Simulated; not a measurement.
# SiO2 (P3_121): Nb_Si, q = +1

How does the lattice of SiO2 (P3_121) respond to Nb_Si at charge +1, and which states lie at the filling edge? The model is a cell of 72 host atoms with 1 Si taken out and 1 Nb put in.

Main program and level: unnamed code; plane-wave PAW DFT, r2SCAN; relaxation and single points of a defect supercell at fixed charge in a uniform background.

## Step 1: Set-up

The cell holds 72 atoms: 23 Si, 48 O and 1 Nb. Cell: a = 9.842 Å, b = 9.842 Å, c = 10.833 Å, α = 90.0°, β = 90.0°, γ = 120.0°. It derives from SiO2 (space group P3_121). Nearest the centre at fractional (0.266, 0.266, 0.500): Nb10 at 0.00 Å, O9 at 1.61 Å, O14 at 1.61 Å, O16 at 1.62 Å, O4 at 1.62 Å, Si30 at 3.06 Å, Si38 at 3.06 Å, Si12 at 3.06 Å. The cell carries charge +1.

Known beforehand: the electronic dielectric constant, (2.49, 2.49, 2.52), and the static one, (4.64, 4.64, 4.86), computed on the host (DFPT, PBEsol, on the r2SCAN cell), and a cell off the functional's own equilibrium shifts the ionic part.

The cell's shortest repeat is 9.8 Å.

## Step 2: Relaxation, r2SCAN

Each atom starts 0.05 Å or so off its site in a random direction: a symmetric start keeps its symmetry, and would miss off-centre moves and Jahn–Teller distortions. Forces are taken at one point at (¼, ¼, ¼). The cell holds 1 electron fewer than the neutral one, with a uniform background that keeps it neutral on the whole.

The input, qp1.relax/input.yaml:

```yaml
crystal:
  lattice:
    - [9.84220413, 0.0, 0.0]
    - [-4.92110207, 8.52359881, 0.0]
    - [0.0, 0.0, 10.83306953]
  atoms:
    - { symbol: Si, position: [0.26551436, 0.26551436, 0.0] }
    - { symbol: Si, position: [0.0, 0.23448564, 0.33333333] }
    - { symbol: Si, position: [0.23448564, 0.0, 0.16666667] }
    - { symbol: O, position: [0.13451903, 0.2066065, 0.39229212] }
    - { symbol: O, position: [0.2933935, 0.42791253, 0.05895878] }
    - { symbol: O, position: [0.07208747, 0.36548097, 0.22562545] }
    - { symbol: O, position: [0.2066065, 0.13451903, 0.10770788] }
    - { symbol: O, position: [0.36548097, 0.07208747, 0.27437455] }
    - { symbol: O, position: [0.42791253, 0.2933935, 0.44104122] }
    - { symbol: Nb, position: [0.26551436, 0.26551436, 0.5] }
    - { symbol: Si, position: [0.0, 0.23448564, 0.83333333] }
    - { symbol: Si, position: [0.23448564, 0.0, 0.66666667] }
    - { symbol: O, position: [0.13451903, 0.2066065, 0.89229212] }
    - { symbol: O, position: [0.2933935, 0.42791253, 0.55895878] }
    - { symbol: O, position: [0.07208747, 0.36548097, 0.72562545] }
    - { symbol: O, position: [0.2066065, 0.13451903, 0.60770788] }
    - { symbol: O, position: [0.36548097, 0.07208747, 0.77437455] }
    - { symbol: O, position: [0.42791253, 0.2933935, 0.94104122] }
    - { symbol: Si, position: [0.26551436, 0.76551436, 0.0] }
    - { symbol: Si, position: [0.0, 0.73448564, 0.33333333] }
    - { symbol: Si, position: [0.23448564, 0.5, 0.16666667] }
    - { symbol: O, position: [0.13451903, 0.7066065, 0.39229212] }
    - { symbol: O, position: [0.2933935, 0.92791253, 0.05895878] }
    - { symbol: O, position: [0.07208747, 0.86548097, 0.22562545] }
    - { symbol: O, position: [0.2066065, 0.63451903, 0.10770788] }
    - { symbol: O, position: [0.36548097, 0.57208747, 0.27437455] }
    - { symbol: O, position: [0.42791253, 0.7933935, 0.44104122] }
    - { symbol: Si, position: [0.26551436, 0.76551436, 0.5] }
    - { symbol: Si, position: [0.0, 0.73448564, 0.83333333] }
    - { symbol: Si, position: [0.23448564, 0.5, 0.66666667] }
    - { symbol: O, position: [0.13451903, 0.7066065, 0.89229212] }
    - { symbol: O, position: [0.2933935, 0.92791253, 0.55895878] }
    - { symbol: O, position: [0.07208747, 0.86548097, 0.72562545] }
    - { symbol: O, position: [0.2066065, 0.63451903, 0.60770788] }
    - { symbol: O, position: [0.36548097, 0.57208747, 0.77437455] }
    - { symbol: O, position: [0.42791253, 0.7933935, 0.94104122] }
    - { symbol: Si, position: [0.76551436, 0.26551436, 0.0] }
    - { symbol: Si, position: [0.5, 0.23448564, 0.33333333] }
    - { symbol: Si, position: [0.73448564, 0.0, 0.16666667] }
    - { symbol: O, position: [0.63451903, 0.2066065, 0.39229212] }
    - { symbol: O, position: [0.7933935, 0.42791253, 0.05895878] }
    - { symbol: O, position: [0.57208747, 0.36548097, 0.22562545] }
    - { symbol: O, position: [0.7066065, 0.13451903, 0.10770788] }
    - { symbol: O, position: [0.86548097, 0.07208747, 0.27437455] }
    - { symbol: O, position: [0.92791253, 0.2933935, 0.44104122] }
    - { symbol: Si, position: [0.76551436, 0.26551436, 0.5] }
    - { symbol: Si, position: [0.5, 0.23448564, 0.83333333] }
    - { symbol: Si, position: [0.73448564, 0.0, 0.66666667] }
    - { symbol: O, position: [0.63451903, 0.2066065, 0.89229212] }
    - { symbol: O, position: [0.7933935, 0.42791253, 0.55895878] }
    - { symbol: O, position: [0.57208747, 0.36548097, 0.72562545] }
    - { symbol: O, position: [0.7066065, 0.13451903, 0.60770788] }
    - { symbol: O, position: [0.86548097, 0.07208747, 0.77437455] }
    - { symbol: O, position: [0.92791253, 0.2933935, 0.94104122] }
    - { symbol: Si, position: [0.76551436, 0.76551436, 0.0] }
    - { symbol: Si, position: [0.5, 0.73448564, 0.33333333] }
    - { symbol: Si, position: [0.73448564, 0.5, 0.16666667] }
    - { symbol: O, position: [0.63451903, 0.7066065, 0.39229212] }
    - { symbol: O, position: [0.7933935, 0.92791253, 0.05895878] }
    - { symbol: O, position: [0.57208747, 0.86548097, 0.22562545] }
    - { symbol: O, position: [0.7066065, 0.63451903, 0.10770788] }
    - { symbol: O, position: [0.86548097, 0.57208747, 0.27437455] }
    - { symbol: O, position: [0.92791253, 0.7933935, 0.44104122] }
    - { symbol: Si, position: [0.76551436, 0.76551436, 0.5] }
    - { symbol: Si, position: [0.5, 0.73448564, 0.83333333] }
    - { symbol: Si, position: [0.73448564, 0.5, 0.66666667] }
    - { symbol: O, position: [0.63451903, 0.7066065, 0.89229212] }
    - { symbol: O, position: [0.7933935, 0.92791253, 0.55895878] }
    - { symbol: O, position: [0.57208747, 0.86548097, 0.72562545] }
    - { symbol: O, position: [0.7066065, 0.63451903, 0.60770788] }
    - { symbol: O, position: [0.86548097, 0.57208747, 0.77437455] }
    - { symbol: O, position: [0.92791253, 0.7933935, 0.94104122] }
  host:
    repeats: [2, 2, 2]
    atoms:
      - { symbol: Si, position: [0.53102872, 0.53102872, 0.0] }
      - { symbol: Si, position: [0.0, 0.46897128, 0.66666667] }
      # ... 7 more atoms of the perfect host
total_charge: 1
basis:
  ecutwfc: 500
  xc_grid: 2
hamiltonian:
  xc: r2scan
  pseudopotentials: { kind: paw, paw: { folder: soft_1 } }
kpoints:
  mp_grid: { grid: [1, 1, 1], shift: [0.25, 0.25, 0.25] }
scf:
  occupations: { method: fixed }
  max_iter: 80
output:
  forces: true
  charged_corrections:
    epsilon: [2.49, 2.49, 2.52]
    static_epsilon: [4.64, 4.64, 4.86]
    defect_position: [0.265514, 0.265514, 0.5]
relax:
  f_tol: 0.02
  max_steps: 80
  random_displacement: { amplitude: 0.05, seed: 6920 }
checkpoint:
  write: "../qp1.relax.run"
  compress: false
  write_wavefunctions: true
  write_every: 100000
```

Command:

```sh
> dft run input.yaml --threads 4 --pin off --max-ram 15073MiB --backend cpu --events-out ev --progress --plain --runs-dir out
```

Numbers of over 12 decimals in the logs are rounded to 6 here.

The program printed:

```text
[... repeated set-up lines and file paths are left out, and long positions are rounded to six places ...]
Engine: dft, x86_64-unknown-linux-gnu
Pseudopotentials: kind: paw
Pseudopotential: Si, paw, valence charge 4, recommended cutoff 500 eV (meta_gga), soft_1/Si.paw
Pseudopotential: O, paw, valence charge 6, recommended cutoff 500 eV (meta_gga), soft_1/O.paw
Pseudopotential: Nb, paw, valence charge 13, recommended cutoff 500 eV (meta_gga), soft_1/Nb.paw
Functional definition: r2SCAN
  parameter k0 = 0.174
  parameter k1 = 0.065
  parameter a1 = 4.9479
  exchange = r2scan_x(k0 = k0, k1 = k1, a1 = a1)
  correlation = r2scan_c
Crystal: 72 atoms, lattice volume = 908.797 Å³
Basis set: ecut = 500 eV, 23025 PW (Γ), exchange–correlation on 144×144×160 points (8 copies of the dense FFT grid, shifted against one another)
Bands: 268, of which v1, the nominal top of the filled ones, is band 196 counted from 1 (195 counted from 0)
Symmetry: 1 space group operations
k-points: 1
Non-local potential: Si, projectors of the file, l = 0: 2, l = 1: 2, l = 2: 1
Non-local potential: O, projectors of the file, l = 0: 2, l = 1: 2, l = 2: 1
Non-local potential: Nb, projectors of the file, l = 0: 3, l = 1: 2, l = 2: 2, l = 3: 1
PAW form: soft (Blöchl's): semilocal exchange-correlation on the pseudo side does not see the compensation charge
PAW frozen core: Si, regenerated for the run's functional (the file was generated under x = pbe(κ = 0.804, μ = 0.219515), c = pbe(β = 0.066725))
PAW frozen core: O, regenerated for the run's functional (the file was generated under x = pbe(κ = 0.804, μ = 0.219515), c = pbe(β = 0.066725))
PAW frozen core: Nb, regenerated for the run's functional (the file was generated under x = pbe(κ = 0.804, μ = 0.219515), c = pbe(β = 0.066725))
PAW one-centre angular grid: Si, 302 points (default); XC on 160 Gauss nodes
PAW one-centre angular grid: O, 302 points (default); XC on 160 Gauss nodes
PAW one-centre angular grid: Nb, 590 points (default); XC on 160 Gauss nodes
Initial density: superposition of atomic densities (chi_scale 0.1, normalization cell, long waves kept (reshape's long-wave potential 0.43 eV rms))
Initial wavefunctions: pseudopotential atomic-orbital guess
Functional: x = r2scan, c = r2scan; τ floored in thin density (d = 2e-4 eV/Å³)
SCF iter   1: F=—  HF=-46673.781831 eV  |F-HF|=—  |Δ(HF+E_count)|=         —  Δρ=1.36e-1  dr2=1.53e2  dr2_τ=1.80e1  ethr=3.10e-3  ⟨swp⟩=5.0  Hψ=1065  notcnv=0  defer=70
preconditioner: auto → Resta (q_TF=auto, 2.372 Å⁻¹)  ε∞=2.6  [insulator: Δε(μ)=5.082 eV  Ē_g=18.962 eV  n_scr=212 (ndim 8)  ℏωp=24.1 eV  f_vac=0.004  ε∞_Penn≈2.6]
SCF iter   2: F=—  HF=-46636.291239 eV  |F-HF|=—  |Δ(HF+E_count)|=    3.75e1  Δρ=4.50e-2  dr2=1.02e1  dr2_τ=3.02e0  ethr=3.10e-3  ⟨swp⟩=4.0  Hψ=634  notcnv=0  defer=70
SCF iter   3: F=—  HF=-46639.158843 eV  |F-HF|=—  |Δ(HF+E_count)|=    2.87e0  Δρ=2.17e-2  dr2=2.41e0  dr2_τ=1.87e-1  ethr=2.59e-3  ⟨swp⟩=3.0  Hψ=287  notcnv=0  defer=70
SCF iter   4: F=—  HF=-46639.611569 eV  |F-HF|=—  |Δ(HF+E_count)|=   4.53e-1  Δρ=3.67e-3  dr2=9.16e-2  dr2_τ=3.35e-2  ethr=6.16e-4  ⟨swp⟩=2.0  Hψ=338  notcnv=0  defer=70
SCF iter   5: F=—  HF=-46639.621581 eV  |F-HF|=—  |Δ(HF+E_count)|=   1.00e-2  Δρ=1.38e-3  dr2=1.23e-2  dr2_τ=2.41e-3  ethr=2.34e-5  ⟨swp⟩=3.0  Hψ=476  notcnv=0  defer=70
SCF iter   6: F=—  HF=-46639.623328 eV  |F-HF|=—  |Δ(HF+E_count)|=   1.75e-3  Δρ=3.97e-4  dr2=1.12e-3  dr2_τ=1.37e-4  ethr=3.14e-6  ⟨swp⟩=3.0  Hψ=403  notcnv=0  defer=70
SCF iter   7: F=—  HF=-46639.625310 eV  |F-HF|=—  |Δ(HF+E_count)|=   1.98e-3  Δρ=8.14e-5  dr2=4.73e-5  dr2_τ=5.12e-6  ethr=2.86e-7  ⟨swp⟩=2.0  Hψ=389  notcnv=0  defer=70
SCF iter   8: F=-46639.625363 eV  HF=-46639.625367 eV  |F-HF|=3.94e-6  |Δ(HF+E_count)|=   5.62e-5  Δρ=3.69e-5  dr2=8.96e-6  dr2_τ=1.09e-6  ethr=2.55e-9  ⟨swp⟩=5.0  Hψ=988  notcnv=0
SCF 1 converged in 8 iterations: F = -46639.625363 eV  dr2 = 8.96e-6
  greatest PAW one-centre occupation: 1.002 electrons in one spin orbital (limit 2), on the Nb atom at site 9 (counted from 0), in its partial waves of l = 0
relax step   1: F+E_penalty+E_count = -46639.62536269 eV  Δ(F+E_penalty+E_count) = +0.000e0 eV  max|allowed force component| = 1.717e1 eV/Å  Δτ_max = 0.0000 Å  (8 SCF iters, dr2 threshold 1.00e-5 eV, accepted)
[... the SCF cycles and remarks between the steps are left out from here to the last step ...]
relax step   2: F+E_penalty+E_count = -46648.86686065 eV  Δ(F+E_penalty+E_count) = -9.241e0 eV  max|allowed force component| = 3.260e0 eV/Å  Δτ_max = 0.1963 Å  (7 SCF iters, dr2 threshold 1.00e-4 eV, accepted)
relax step   3: F+E_penalty+E_count = -46650.80094501 eV  Δ(F+E_penalty+E_count) = -1.934e0 eV  max|allowed force component| = 5.929e-1 eV/Å  Δτ_max = 0.1748 Å  (7 SCF iters, dr2 threshold 1.00e-4 eV, accepted)
relax step   4: F+E_penalty+E_count = -46650.90677700 eV  Δ(F+E_penalty+E_count) = -1.058e-1 eV  max|allowed force component| = 1.144e-1 eV/Å  Δτ_max = 0.0762 Å  (7 SCF iters, dr2 threshold 2.20e-5 eV, accepted)
relax step   5: F+E_penalty+E_count = -46650.91052799 eV  Δ(F+E_penalty+E_count) = -3.751e-3 eV  max|allowed force component| = 2.252e-2 eV/Å  Δτ_max = 0.0216 Å  (8 SCF iters, dr2 threshold 8.18e-7 eV, accepted)
SCF iter   1: F=—  HF=-46650.909497 eV  |F-HF|=—  |Δ(HF+E_count)|=         —  Δρ=3.35e-4  dr2=7.16e-4  dr2_τ=9.45e-3  ethr=1.81e-6  ⟨swp⟩=5.0  Hψ=529  notcnv=0  defer=70
SCF iter   2: F=—  HF=-46650.910013 eV  |F-HF|=—  |Δ(HF+E_count)|=   5.15e-4  Δρ=2.02e-4  dr2=2.76e-4  dr2_τ=1.14e-5  ethr=1.83e-7  ⟨swp⟩=2.0  Hψ=455  notcnv=0  defer=70
SCF iter   3: F=—  HF=-46650.909961 eV  |F-HF|=—  |Δ(HF+E_count)|=   5.12e-5  Δρ=8.09e-5  dr2=3.89e-5  dr2_τ=6.54e-6  ethr=7.04e-8  ⟨swp⟩=2.0  Hψ=381  notcnv=0  defer=67
SCF iter   4: F=—  HF=-46650.910732 eV  |F-HF|=—  |Δ(HF+E_count)|=   7.71e-4  Δρ=3.41e-5  dr2=5.42e-6  dr2_τ=5.80e-7  ethr=9.92e-9  ⟨swp⟩=2.0  Hψ=360  notcnv=0  defer=67
SCF iter   5: F=—  HF=-46650.910733 eV  |F-HF|=—  |Δ(HF+E_count)|=   1.32e-6  Δρ=1.51e-5  dr2=2.00e-6  dr2_τ=2.33e-7  ethr=1.38e-9  ⟨swp⟩=2.0  Hψ=380  notcnv=0  defer=67
SCF iter   6: F=—  HF=-46650.910733 eV  |F-HF|=—  |Δ(HF+E_count)|=   3.44e-7  Δρ=6.25e-6  dr2=2.83e-7  dr2_τ=3.24e-8  ethr=5.11e-10  ⟨swp⟩=2.0  Hψ=354  notcnv=0  defer=67
SCF iter   7: F=-46650.910733 eV  HF=-46650.910733 eV  |F-HF|=7.53e-9  |Δ(HF+E_count)|=   7.45e-8  Δρ=1.81e-6  dr2=2.25e-8  dr2_τ=1.67e-9  ethr=2.55e-11  ⟨swp⟩=4.0  Hψ=824  notcnv=0
SCF 6 converged in 7 iterations: F = -46650.910733 eV  dr2 = 2.25e-8
relax step   6: F+E_penalty+E_count = -46650.91073287 eV  Δ(F+E_penalty+E_count) = -2.049e-4 eV  max|allowed force component| = 8.591e-3 eV/Å  Δτ_max = 0.0043 Å  (7 SCF iters, accepted)
NSCF: frozen V_eff on 1 k-points
the band table was solved once a step of the walk had ended and its energy, with any forces and stress, was formed, with the checks that follow a solve (1418 applications of the Hamiltonian). They found nothing against the state; [...]
iter 1 solved again at ethr=5.74e-12 eV; its pass at ethr=3.10e-3 eV (dr2=2.25e-8 eV) is discarded
SCF iter   1: F=—  HF=-46650.910733 eV  |F-HF|=—  |Δ(HF+E_count)|=         —  Δρ=1.81e-6  dr2=2.25e-8  dr2_τ=1.67e-9  ethr=5.74e-12  ⟨swp⟩=1.0  Hψ=747  notcnv=0
SCF iter   2: F=-46650.910733 eV  HF=-46650.910733 eV  |F-HF|=6.11e-10  |Δ(HF+E_count)|=   2.35e-9  Δρ=8.55e-7  dr2=5.74e-9  dr2_τ=2.14e-10  ethr=5.74e-12  ⟨swp⟩=3.0  Hψ=612  notcnv=0
SCF 7 converged in 2 iterations: F = -46650.910733 eV  dr2 = 5.74e-9
NSCF: frozen V_eff on 1 k-points
the band table was solved once a step of the walk had ended and its energy, with any forces and stress, was formed, with the checks that follow a solve (938 applications of the Hamiltonian). They found nothing against the state; [...]
SCF converged after 2 iterations
Free energy (F): -46650.910733 eV
Harris-Foulkes:  -46650.910733 eV  (|F-HF|=6.11e-10)
Internal energy: -46650.910733 eV  (E = F + TS)
E sigma→0 (E₀):  -46650.910733 eV
Fermi energy:    2.277004 eV
--- Per-component energies (eV) ---
  E_band       = -2121.159807
  E_kinetic    = 9709.483587
  E_local      = -24556.736533  (includes V_loc(G=0)·N_el)
  E_nonlocal   = 3057.210754
  E_hartree    = 9015.149970
  E_xc         = -4818.695717
  E_vxc        = -6379.857894  (∫ρ·V_xc dr)
  E_paw        = -22980.098525  (= ΣΔE_a)
  E_vpaw       = -2381.465346  (= ΣTr[D̂ρ^β])
  E_aug_tail   = 0.013529  (compensation charges beyond the density's cutoff)
  E_vtau       = 399.891941  (kinetic-family band-sum trace: ∫τ·v_τ [+ j·A + Jᵃ·Aᵃ] dr)
  E_ewald      = -16073.754232
  E_core_change = -3.483566  (= ΣΔE_core)
  E_smearing   = -0.000000  (= −TS)
  E_closure    = 0.000000  (closes the sum)
  E_deformation_potential = 12.090994  (in the stress; not in F)
  Σ components = -46650.910733   (vs F -46650.910733, Δ=0.00e0)
--- Forces (eV/Å), atoms counted from 1 ---
  atom   1  Si     0.00049437     0.00042281    -0.00057508
  atom   2  Si    -0.00044306     0.00001232     0.00051346
  [... 1 atom left out ...]
  atom   4  O      0.00418905     0.00092654     0.00526637
  [... 4 atoms left out ...]
  atom   9  O      0.00509041    -0.00086299    -0.00266227
  atom  10  Nb    -0.00392913    -0.00858420     0.00091558
  [... 1 atom left out ...]
  atom  12  Si    -0.00027882     0.00000288     0.00035933
  [... 1 atom left out ...]
  atom  14  O     -0.00270910     0.00364680     0.00155144
  [... 1 atom left out ...]
  atom  16  O     -0.00070599     0.00413096    -0.00552795
  [... 13 atoms left out ...]
  atom  30  Si    -0.00264032     0.00256225     0.00492514
  [... 1 atom left out ...]
  atom  32  O      0.00027640    -0.00072400    -0.00097882
  [... 5 atoms left out ...]
  atom  38  Si     0.00325068    -0.00026853    -0.00456857
  [... 34 atoms left out ...]
  max |Σ_I F_I| component: 8.49e-4 eV/Å
--- Charged-cell corrections in eV (Makov–Payne, q = +1.000 e, ε = [4.640, 4.640, 4.860]) ---
  F (periodic)     = -46650.910733  (uncorrected; the corrections below are reported, never added to it)
  E_corr1          = +0.447975  (monopole, q²α_M/2ε̄L, of the cell on which ε is isotropic)
  F Makov-Payne    = -46650.462758  (F + E_corr1; no measured alignment; for a localised charge, not one spread in a band: unchecked)
  no potential alignment in this run, which stands beside a crystal: run the host's input off dft write-host-input, and read the two finished runs by dft place-levels (neither reads a slab, a wire or a sheet, whose cell leaves a vacuum)
--- Band table (eV) ---
  k-point 0: bands = ["-54.1552", "-29.8344", "-29.7878", "-29.7652", [... 260 left out ...] "14.9964", "15.0445", "15.0705", "15.1424"]
--- Relaxed structure (6 steps of the walk, 6 accepted, 0 SCFs on fresh bases) ---
  F+E_penalty+E_count = -46650.91073287 eV   max|allowed force component| = 8.591e-3 eV/Å
  atoms:
    - { symbol: Si, position: [0.271697, 0.270920, 0.000210] }
    - { symbol: Si, position: [-0.008835, 0.233385, 0.323391] }
    [... 1 atom left out ...]
    - { symbol: O, position: [0.131278, 0.203441, 0.376197] }
    [... 4 atoms left out ...]
    - { symbol: O, position: [0.461574, 0.303331, 0.435438] }
    - { symbol: Nb, position: [0.278402, 0.277579, 0.500165] }
    [... 1 atom left out ...]
    - { symbol: Si, position: [0.234019, -0.009711, 0.676913] }
    [... 1 atom left out ...]
    - { symbol: O, position: [0.304196, 0.460775, 0.564871] }
    [... 1 atom left out ...]
    - { symbol: O, position: [0.204085, 0.130404, 0.624099] }
    [... 13 atoms left out ...]
    - { symbol: Si, position: [0.228881, 0.516747, 0.677418] }
    [... 1 atom left out ...]
    - { symbol: O, position: [0.295800, 0.936651, 0.558642] }
    [... 5 atoms left out ...]
    - { symbol: Si, position: [0.517588, 0.228037, 0.322900] }
    [... 34 atoms left out ...]
```

Run time: 57 s. Hardware: 4 threads of Intel Xeon 6975P-C (Granite Rapids), shared host; peak memory 2.2 GiB.

Relaxation path:

| step | energy less that of the first step (eV) | largest force component (eV/Å) |
| --- | --- | --- |
| 1 | 0.0000 | 17.1733 |
| 2 | -9.2415 | 3.2596 |
| 3 | -11.1756 | 0.5929 |
| 4 | -11.2814 | 0.1144 |
| 5 | -11.2852 | 0.0225 |
| 6 | -11.2854 | 0.0086 |

The atoms that moved most (Å, from the sites as typed, ahead of the random displacement, the mean shift of all atoms taken out):

```
atom      dx      dy      dz  length
  O9   0.275   0.086  -0.062   0.295
 O14  -0.062   0.282   0.062   0.295
Si38   0.198  -0.053  -0.115   0.235
Si30  -0.145   0.144   0.115   0.234
 O40   0.165  -0.079  -0.076   0.198
 O34  -0.150   0.104   0.077   0.198
 O42   0.135  -0.079  -0.115   0.194
 O35  -0.135   0.076   0.116   0.194
```

The largest force component ends at 0.0086 eV/Å, within the tolerance of 0.02 eV/Å. The energy fell by 11.29 eV, counted from the randomly displaced start.

Neighbours of Nb10 at the end:

| atom | distance (Å) |
| --- | --- |
| O14 | 1.830 |
| O9 | 1.830 |
| O4 | 1.837 |
| O16 | 1.837 |
| Si30 | 3.258 |
| Si38 | 3.258 |
| Si12 | 3.258 |
| Si2 | 3.259 |

(Part 1 of 2 ends here.)

[Logs are printed without paths, hosts, clocks, repeated set-up lines and the standing remarks that a program may print on its own settings, such as how far it seeks lower states.]

[Hosts, paths, dates, database ids (printed as entryN), source tags and the programs' standing remarks are cut or masked in the printed files.]

[A defect's name tells the site on which it was built; relaxed atoms can leave that site.]

[For some hosts the program warned that the k-mesh of the response run may be too coarse for force constants and the static dielectric constant; such warnings are not shown here.]
